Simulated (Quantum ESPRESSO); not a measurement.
**Magnetic state of CrTe from several starts**

Wanted: the moments of CrTe and the energy of each order that was tried.

Calculated with Quantum ESPRESSO 7.5; PBEsol with U = 3.5 eV on Cr d (ortho-atomic projectors); plane waves with GBRV 1.5 PBEsol potentials, no spin-orbit coupling.

**1. Starting point**

Symmetry: P6_3/mmc, No. 194, hexagonal system. The conventional cell has a = 3.981 Å, b = 3.981 Å, c = 6.211 Å, α = 90.00°, β = 90.00°, γ = 120.00°. Nearest to Cr lie 6 Te at 2.77 Å and 2 Cr at 3.11 Å. Nearest to Te lie 6 Cr at 2.77 Å. Farther neighbours and most contacts between anions are not listed.

The cell comes from the Crystallography Open Database.

**2. Run 1 (ferro ++)**

The signs are those of the starting moments on the seeded atoms, the atoms that are given a moment.

File pw.in:

```
&CONTROL
  calculation = 'scf'
  prefix = 'pwscf'
  outdir = './tmp'
  pseudo_dir = './pseudo'
  disk_io = 'nowf'
/
&SYSTEM
  ibrav = 0
  celldm(1) = 8
  nat = 4
  ntyp = 2
  ecutwfc = 40
  ecutrho = 280
  nbnd = 31
  occupations = 'smearing'
  smearing = 'fd'
  degauss = 0.00367493
  nspin = 2
  starting_magnetization(1) = 0.2143
  starting_magnetization(2) = 0
/
&ELECTRONS
  conv_thr = 8d-09
  electron_maxstep = 150
  mixing_beta = 0.3
/
ATOMIC_SPECIES
Cr     51.9961 cr_pbesol_v1.5.uspp.F.UPF
Te    127.6000 te_pbesol_v1.uspp.F.UPF
CELL_PARAMETERS alat
   0.9403749627669    0.0000000000000    0.0000000000000
  -0.4701874813834    0.8143886068470    0.0000000000000
   0.0000000000000    0.0000000000000    1.4671361200063
ATOMIC_POSITIONS crystal
Cr      0.0000000000    0.0000000000    0.0000000000
Cr      0.0000000000    0.0000000000    0.5000000000
Te      0.3333333333    0.6666666667    0.2500000000
Te      0.6666666667    0.3333333333    0.7500000000
K_POINTS automatic
8 8 4 0 0 0
HUBBARD {ortho-atomic}
U Cr-3d 3.5000
```

Run with:

```
OMP_NUM_THREADS=1 mpirun -n 4 pw.x -nk 4 -in pw.in > pw.out
```

Output:

```text
Program PWSCF v.7.5 starts

     Message from routine setup:
     using ibrav=0 with symmetry is DISCOURAGED, use correct ibrav instead

     K-points division:     npool     =       4
     Subspace diagonalization in iterative solution of the eigenvalue problem:

     G-vector sticks info
     --------------------
     sticks:   dense  smooth     PW     G-vecs:    dense   smooth      PW
     Sum        1099     637    187                45405    19643    3223

     Using Slab Decomposition

     bravais-lattice index     =            0
     lattice parameter (alat)  =       8.0000  a.u.
     unit-cell volume          =     575.2718 (a.u.)^3
     number of atoms/cell      =            4
     number of atomic types    =            2
     number of electrons       =        40.00
     number of Kohn-Sham states=           31
     kinetic-energy cutoff     =      40.0000  Ry
     charge density cutoff     =     280.0000  Ry
     scf convergence threshold =      8.0E-09
     mixing beta               =       0.3000
     number of iterations used =            8  plain     mixing
     Exchange-correlation= SLA  PW   PSX  PSC
                           (   1   4  10   8   0   0   0)
     Hubbard projectors: ortho-atomic
     Hubbard parameters of DFT+U (Dudarev formulation) in eV:
     U(Cr-3d) =  3.5000

     Internal variables: lda_plus_u =T, lda_plus_u_kind = 0

     Internal variables: orbital_resolved =F, hub_pot_fix =F, apply_U = F

     celldm(1)=   8.000000  celldm(2)=   0.000000  celldm(3)=   0.000000
     celldm(4)=   0.000000  celldm(5)=   0.000000  celldm(6)=   0.000000

     crystal axes: (cart. coord. in units of alat)
               a(1) = (   0.940375   0.000000   0.000000 )
               a(2) = (  -0.470187   0.814389   0.000000 )
               a(3) = (   0.000000   0.000000   1.467136 )

     reciprocal axes: (cart. coord. in units 2 pi/alat)
               b(1) = (  1.063406  0.613958 -0.000000 )
               b(2) = (  0.000000  1.227915  0.000000 )
               b(3) = (  0.000000 -0.000000  0.681600 )

     PseudoPot. # 1 for Cr read from file:
     cr_pbesol_v1.5.uspp.F.UPF
     Pseudo is Ultrasoft + core correction, Zval = 14.0
     Generated by new atomic code, or converted to UPF format
     Using radial grid of  857 points,  6 beta functions with:
                l(1) =   0
                l(2) =   0
                l(3) =   1
                l(4) =   1
                l(5) =   2
                l(6) =   2
     Q(r) pseudized with  8 coefficients,  rinner =    0.950   0.950   0.950
                                                       0.950   0.950

     PseudoPot. # 2 for Te read from file:
     te_pbesol_v1.uspp.F.UPF
     Pseudo is Ultrasoft + core correction, Zval =  6.0
     Generated by new atomic code, or converted to UPF format
     Using radial grid of  891 points,  5 beta functions with:
                l(1) =   0
                l(2) =   0
                l(3) =   1
                l(4) =   1
                l(5) =   2
     Q(r) pseudized with  6 coefficients,  rinner =    1.800   1.800   1.800
                                                       1.800   1.800

     atomic species   valence    mass     pseudopotential
     Cr               14.00    51.99610     Cr( 1.00)
     Te                6.00   127.60000     Te( 1.00)

     Starting magnetic structure
     atomic species   magnetization
     Cr              0.214
     Te              0.000

     24 Sym. Ops., with inversion, found (12 have fractional translation)

   Cartesian axes

     site n.     atom                  positions (alat units)
         1        Cr     tau(   1) = (   0.0000000   0.0000000   0.0000000  )
         2        Cr     tau(   2) = (   0.0000000   0.0000000   0.7335681  )
         3        Te     tau(   3) = (  -0.0000000   0.5429257   0.3667840  )
         4        Te     tau(   4) = (   0.4701875   0.2714629   1.1003521  )

     number of k points=    30  Fermi-Dirac smearing, width (Ry)=  0.0037
                       cart. coord. in units 2pi/alat
        k(    1) = (   0.0000000   0.0000000   0.0000000), wk =   0.0039062
        k(    2) = (   0.0000000   0.0000000   0.1704000), wk =   0.0078125
        k(    3) = (   0.0000000   0.0000000  -0.3408000), wk =   0.0039062
        k(    4) = (   0.0000000   0.1534894   0.0000000), wk =   0.0234375
        k(    5) = (   0.0000000   0.1534894   0.1704000), wk =   0.0468750
        [... 25 further k-points ...]

     Dense  grid:    45405 G-vectors     FFT dimensions: (  45,  45,  64)

     Smooth grid:    19643 G-vectors     FFT dimensions: (  32,  32,  48)

     Check: negative core charge=   -0.000002
     Generating pointlists ...
     new r_m :   0.2703 (alat units)  2.1622 (a.u.) for type    1
     new r_m :   0.2703 (alat units)  2.1622 (a.u.) for type    2

     Initial potential from superposition of free atoms

     starting charge      37.9996, renormalised to      40.0000

     negative rho (up, down):  1.645E-03 1.061E-03

     STARTING HUBBARD OCCUPATIONS:

     =================== HUBBARD OCCUPATIONS ===================
     ------------------------ ATOM    1 ------------------------
     Tr[ns(  1)] (up, down, total) =   3.40000  0.00000  3.40000
     Atomic magnetic moment for atom   1 =   3.40000
     [... lines left out ...]
     ------------------------ ATOM    2 ------------------------
     Tr[ns(  2)] (up, down, total) =   3.40000  0.00000  3.40000
     Atomic magnetic moment for atom   2 =   3.40000
     [... lines left out ...]
     Number of occupied Hubbard levels =    6.8000

     Atomic wfc used for Hubbard projectors are orthogonalized

     Starting wfcs are   28 randomized atomic wfcs +    3 random wfcs

     Self-consistent Calculation

     iteration #  1     ecut=    40.00 Ry     beta= 0.30
     Davidson diagonalization with overlap
     ethr =  1.00E-02,  avg # of iterations =  5.5

     =================== HUBBARD OCCUPATIONS ===================
     ------------------------ ATOM    1 ------------------------
     Tr[ns(  1)] (up, down, total) =   3.59629  0.30747  3.90376
     Atomic magnetic moment for atom   1 =   3.28883
     [... lines left out ...]
     ------------------------ ATOM    2 ------------------------
     Tr[ns(  2)] (up, down, total) =   3.59629  0.30747  3.90376
     Atomic magnetic moment for atom   2 =   3.28883
     [... lines left out ...]
     Number of occupied Hubbard levels =    7.8075

     negative rho (up, down):  1.182E-03 1.761E-03

     total energy              =    -402.87415086 Ry
     estimated scf accuracy    <       1.73633274 Ry

     total magnetization       =     6.92 Bohr mag/cell
     absolute magnetization    =     7.07 Bohr mag/cell

     iteration #  2     ecut=    40.00 Ry     beta= 0.30
     Davidson diagonalization with overlap
     ethr =  4.34E-03,  avg # of iterations =  2.6

     negative rho (up, down):  5.451E-04 2.107E-03

     total energy              =    -403.33848945 Ry
     estimated scf accuracy    <       0.34960122 Ry

     total magnetization       =     7.92 Bohr mag/cell
     absolute magnetization    =     8.52 Bohr mag/cell

     iteration #  3     ecut=    40.00 Ry     beta= 0.30
     Davidson diagonalization with overlap
     ethr =  8.74E-04,  avg # of iterations =  2.1

     negative rho (up, down):  0.000E+00 5.538E-03

     total energy              =    -403.39711743 Ry
     estimated scf accuracy    <       0.06272480 Ry

     total magnetization       =     7.94 Bohr mag/cell
     absolute magnetization    =     8.50 Bohr mag/cell

     [... further iterations left out ...]

     iteration #  9     ecut=    40.00 Ry     beta= 0.30
     Davidson diagonalization with overlap
     ethr =  1.36E-08,  avg # of iterations =  2.3

     negative rho (up, down):  0.000E+00 1.055E-02

     total energy              =    -403.41805250 Ry
     estimated scf accuracy    <       0.00000527 Ry

     total magnetization       =     8.00 Bohr mag/cell
     absolute magnetization    =     8.98 Bohr mag/cell

     iteration # 10     ecut=    40.00 Ry     beta= 0.30
     Davidson diagonalization with overlap
     ethr =  1.32E-08,  avg # of iterations =  1.1

     negative rho (up, down):  0.000E+00 1.055E-02

     total energy              =    -403.41805258 Ry
     estimated scf accuracy    <       0.00000077 Ry

     total magnetization       =     8.00 Bohr mag/cell
     absolute magnetization    =     8.98 Bohr mag/cell

     iteration # 11     ecut=    40.00 Ry     beta= 0.30
     Davidson diagonalization with overlap
     ethr =  1.93E-09,  avg # of iterations =  2.4

     negative rho (up, down):  0.000E+00 1.055E-02

     total energy              =    -403.41805281 Ry
     estimated scf accuracy    <       0.00000011 Ry

     total magnetization       =     8.00 Bohr mag/cell
     absolute magnetization    =     8.98 Bohr mag/cell

     iteration # 12     ecut=    40.00 Ry     beta= 0.30
     Davidson diagonalization with overlap
     ethr =  2.85E-10,  avg # of iterations =  1.9

     negative rho (up, down):  0.000E+00 1.055E-02

     Magnetic moment per site  (integrated on atomic sphere of radius R)
     atom   1 (R=0.270)  charge= 12.6403  magn=  3.8669
     atom   2 (R=0.270)  charge= 12.6403  magn=  3.8669
     atom   3 (R=0.270)  charge=  3.4518  magn= -0.1927
     atom   4 (R=0.270)  charge=  3.4518  magn= -0.1927

     End of self-consistent calculation

     =================== HUBBARD OCCUPATIONS ===================
     ------------------------ ATOM    1 ------------------------
     Tr[ns(  1)] (up, down, total) =   4.42845  0.24136  4.66980
     Atomic magnetic moment for atom   1 =   4.18709
     [... lines left out ...]
     ------------------------ ATOM    2 ------------------------
     Tr[ns(  2)] (up, down, total) =   4.42845  0.24136  4.66980
     Atomic magnetic moment for atom   2 =   4.18709
     [... lines left out ...]
     Number of occupied Hubbard levels =    9.3396

     [... lines left out ...]
     the Fermi energy is    10.8947 ev

!    total energy              =    -403.41805283 Ry
     estimated scf accuracy    <          4.4E-09 Ry
     smearing contrib. (-TS)   =      -0.00073948 Ry
     internal energy E=F+TS    =    -403.41731335 Ry

     The total energy is F=E-TS. E is the sum of the following terms:
     one-electron contribution =    -221.35071080 Ry
     hartree contribution      =     126.64890134 Ry
     xc contribution           =     -74.03740568 Ry
     ewald contribution        =    -234.85746225 Ry
     Hubbard energy            =       0.17936405 Ry

     total magnetization       =     8.00 Bohr mag/cell
     absolute magnetization    =     8.98 Bohr mag/cell

     convergence has been achieved in  12 iterations

=------------------------------------------------------------------------------=
   JOB DONE.
=------------------------------------------------------------------------------=
```

Elapsed: 27 s, on 4 MPI ranks of Intel Xeon at 2.70GHz, shared host; peak memory 0.56 GiB; 1.7 min of CPU time.

Spin moment in the atom's sphere by atom:

```tsv
atom	spin moment in the atom's sphere (μB)
Cr1	3.87
Cr2	3.87
Te3	-0.19
Te4	-0.19
```

This step gave:

| Quantity | Value |
| --- | --- |
| smearing term TS | 0.01006 eV |
| magnetization | 8 μB |
| absolute magnetization | 8.978 μB |
| final state | ferromagnetic |

[end of part 1 of 2]

[Logs and program files are shortened in this print: banners, set-up blocks, solver, clock and traceback lines can be left out without a mark of their own.]

[Logs are printed without paths, hosts, clocks, repeated set-up lines and the standing remarks that a program may print on its own settings, such as how far it seeks lower states.]

[Hosts, paths, dates, database ids (printed as entryN), source tags and the programs' standing remarks are cut or masked in the printed files.]

[Where a cell is said to come from a database of computed structures, the database is the Materials Project.]
